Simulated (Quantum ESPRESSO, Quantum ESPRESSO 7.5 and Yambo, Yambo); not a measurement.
# WS2 (Tungstenite): G0W0 with and without spin-orbit coupling

Wanted: the effect of spin-orbit coupling on the quasiparticle gap of WS2 (Tungstenite).

Calculated with Quantum ESPRESSO 7.5 and Yambo 5.3.0; PBEsol and many-body steps on it, plane waves.

Report form: the programs' logs are mostly left out.

### Step 1. Starting point

It takes space group R3m (No. 160, trigonal). Conventional cell: a = 3.158 Å, b = 3.158 Å, c = 18.490 Å, α = 90.00°, β = 90.00°, γ = 120.00°. Nearest to W lie 6 S at 2.39 to 2.42 Å. Nearest to S lie 3 W at 2.39 Å. Nearest to S lie 3 W at 2.42 Å. Farther neighbours and most contacts between anions are not listed.

Coordinates:

```cif
data_structure
_symmetry_space_group_name_H-M 'P 1'
_symmetry_Int_Tables_number 1
_cell_length_a 6.4274
_cell_length_b 6.4274
_cell_length_c 6.4274
_cell_angle_alpha 28.443
_cell_angle_beta 28.443
_cell_angle_gamma 28.443
_cell_volume 53.23
loop_
_atom_site_label
_atom_site_type_symbol
_atom_site_fract_x
_atom_site_fract_y
_atom_site_fract_z
_atom_site_occupancy
W1 W 0.00000 0.00000 0.00000 1
S2 S 0.24970 0.24970 0.24970 1
S3 S 0.41900 0.41900 0.41900 1
```

The cell and positions come from the Crystallography Open Database and are kept as given unless a step says otherwise. Spin-orbit coupling is left out unless a step names it.

### Step 2. Empty states on the mesh, 4×4×4 mesh, 103 bands

This step: Quantum ESPRESSO 7.5; DFT, PBEsol, plane waves, norm-conserving pseudopotentials.

The sums over transitions need many empty states on a uniform mesh; this step solves for them.

pw.in reads:

```
&control
  calculation = 'nscf'
  prefix = 'x'
  outdir = 'o'
  pseudo_dir = 'pseudo'
/
&system
  ibrav = 0
  nat = 3
  ntyp = 2
  ecutwfc = 62.0
  nbnd = 103
  force_symmorphic = .true.
/
&electrons
  conv_thr = 1e-9
  electron_maxstep = 80
  diago_full_acc = .true.
  diago_thr_init = 5e-6
/
ATOMIC_SPECIES
  W 183.84 W.upf
  S 32.06 S.upf
CELL_PARAMETERS angstrom
  1.5790000000 0.9116360751 6.1633333333
  -1.5790000000 0.9116360751 6.1633333333
  0.0000000000 -1.8232721501 6.1633333333
ATOMIC_POSITIONS crystal
  W 0.0000000000 0.0000000000 0.0000000000
  S 0.2497000000 0.2497000000 0.2497000000
  S 0.4190000000 0.4190000000 0.4190000000
K_POINTS automatic
  4 4 4 0 0 0
```

Run with:

```console
$ OMP_NUM_THREADS=1 mpirun -n 4 pw.x -nk 4 -in pw.in > pw.out
```

It took 18 s on 4 MPI ranks of Arm Neoverse V2, shared host; peak memory 0.34 GiB; 71 s of CPU time.

Numbers from this step:

- gap: 1.324 eV
- k of the valence top: -0.5, -0.5, -0.5
- k of the conduction bottom: 0, 0, 0.25
- least direct gap: 2.290 eV
- k points computed: 13
- lowest point of the top converged band, above the valence top: 67.7713 eV

On this mesh the gap is 1.324 eV.

The density comes from a self-consistent run that is not shown.

### Step 3. Conversion and set-up

This step: Yambo 5.3.0; conversion and set-up on PBEsol, plane waves, norm-conserving pseudopotentials.

The states are converted to the many-body program's format and the q mesh is built.

Run with:

```console
$ (cd o/x.save; p2y > p2y.log; mv SAVE ../..); yambo > setup.log
```

### Step 4. Scalar-relativistic

Now the one-shot GW correction: screening in the RPA, then the self-energy of the levels asked for.

This step: G0W0 on PBEsol, plane waves, norm-conserving pseudopotentials.

gw1.in reads:

```
HF_and_locXC
gw0
dyson
ppa
em1d
rim_cut
RandQpts= 1000000
RandGvec= 1 RL
EXXRLvcs= 62 Ry
VXCRLvcs= 248 Ry
Chimod= "HARTREE"
% BndsRnXp
 1 | 103 |
%
NGsBlkXp= 10.5 Ry
% LongDrXp
 1 | 1 | 1 |
%
% GbndRnge
 1 | 103 |
%
DysSolver= "n"
ExtendOut
PPAPntXp= 27.21138 eV
% QPkrange
 13 | 13 | 12 | 15 |
 2 | 2 | 12 | 15 |
 1 | 1 | 12 | 15 |
%
```

Run with:

```console
$ OMP_NUM_THREADS=1 mpirun -n 4 yambo -F gw1.in -J gw1 -C gw1 > gw1.log
```

This step gave:

```
G0W0 gap on the points computed              : 1.820 eV
starting gap on the mesh                     : 1.324 eV
k of the valence top                         : -0.5, -0.5, -0.5
k of the conduction bottom                   : 0, 0, 0.25
least direct G0W0 gap on the computed points : 2.808 eV
Z at the valence top                         : 0.7908
Z at the conduction bottom                   : 0.7982
```

The gap on the mesh goes from 1.32 eV to 1.82 eV, a correction of +0.50 eV.

### Step 5. Empty states on the mesh, 4×4×4 mesh, 206 bands

This step: Quantum ESPRESSO 7.5; DFT, PBEsol with spin-orbit coupling, plane waves, norm-conserving pseudopotentials.

pw.in, as its differences from that of step 2:

```diff
@@ -11,4 +11,6 @@
   ecutwfc = 62.0
-  nbnd = 103
+  nbnd = 206
   force_symmorphic = .true.
+  noncolin = .true.
+  lspinorb = .true.
 /
```

Run with:

```console
$ OMP_NUM_THREADS=1 mpirun -n 4 pw.x -nk 4 -in pw.in > pw.out
```

Wall time 1.9 min (4 MPI ranks); peak memory 0.76 GiB; 7.7 min of CPU time.

Numbers from this step:

- gap: 1.279 eV
- k of the valence top: -0.5, -0.5, -0.5
- k of the conduction bottom: 0, 0, 0.25
- least direct gap: 2.185 eV
- k points computed: 13
- lowest point of the top converged band, above the valence top: 67.7836 eV

On this mesh the gap is 1.279 eV.

The density comes from a self-consistent run that is not shown, made with spin-orbit coupling and fully relativistic files.

### Step 6. Conversion and set-up

This step: Yambo 5.3.0; conversion and set-up on PBEsol with spin-orbit coupling, plane waves, norm-conserving pseudopotentials.

Run with:

```console
$ (cd o/x.save; p2y > p2y.log; mv SAVE ../..); yambo > setup.log
```

### Step 7. With spin-orbit coupling

This step: G0W0 on PBEsol with spin-orbit coupling, plane waves, norm-conserving pseudopotentials.

gw4.in reads:

```
HF_and_locXC
gw0
dyson
ppa
em1d
rim_cut
RandQpts= 1000000
RandGvec= 1 RL
EXXRLvcs= 62 Ry
VXCRLvcs= 248 Ry
Chimod= "HARTREE"
% BndsRnXp
 1 | 206 |
%
NGsBlkXp= 10.5 Ry
% LongDrXp
 1 | 1 | 1 |
%
% GbndRnge
 1 | 206 |
%
DysSolver= "n"
ExtendOut
PPAPntXp= 27.21138 eV
% QPkrange
 13 | 13 | 23 | 30 |
 2 | 2 | 23 | 30 |
 1 | 1 | 23 | 30 |
%
```

Run with:

```console
$ OMP_NUM_THREADS=1 mpirun -n 4 yambo -F gw4.in -J gw4 -C gw4 > gw4.log
```

This step gave:

```yaml
g0w0_gap_on_the_points_computed: 1.773 eV
starting_gap_on_the_mesh: 1.279 eV
k_of_the_valence_top: -0.5, -0.5, -0.5
k_of_the_conduction_bottom: 0, 0, 0.25
least_direct_g0w0_gap_on_the_computed_points: 2.603 eV
z_at_the_valence_top: 0.7907
z_at_the_conduction_bottom: 0.7975
```

Against G0W0 in Yambo (4×4×4 mesh, 103 bands, screening to 142.9 eV, Godby-Needs plasmon pole), the gap moves by −0.047 eV.

### Step 8. Side by side

```
                     run   mesh  bands  screening cutoff (eV)  DFT gap (eV)  gap on the mesh (eV)  direct (eV)
     scalar-relativistic  4×4×4    103                  142.9         1.324                 1.820        2.808
with spin-orbit coupling  4×4×4    206                  142.9         1.279                 1.773        2.603
```

### Step 9. Results

| Item | Value |
| --- | --- |
| scalar-relativistic | 1.820 eV |
| with spin-orbit coupling | 1.773 eV |
| known limits | not at the basis limit; no spin-orbit coupling in some runs |

**Reading.** With spin-orbit coupling: −0.047 eV against scalar-relativistic, −0.045 eV of it in the start. Bands and cutoff are finite, so the gap is not at the basis limit. The miss can reach some tenths of an eV and take either sign; the mesh is an error of its own. In the G0W0 runs levels were corrected at 3 k points alone, so a gap called «on the mesh» is the least over those, and an edge elsewhere would be missed. A denser mesh or path gives a starting gap of 0.97 eV: the GW mesh misses a band edge, so its gaps are not the fundamental one.

[Paths, hosts, dates, memory and timing lines, banners, echoed tables and standing remarks are left out of the program output.]

[Logs are printed without paths, hosts, clocks, repeated set-up lines and the standing remarks that a program may print on its own settings, such as how far it seeks lower states.]

[Runs of the session that timed out or met a known fault of the program may be left out.]

[Hosts, paths, dates, database ids (printed as entryN), source tags and the programs' standing remarks are cut or masked in the printed files.]
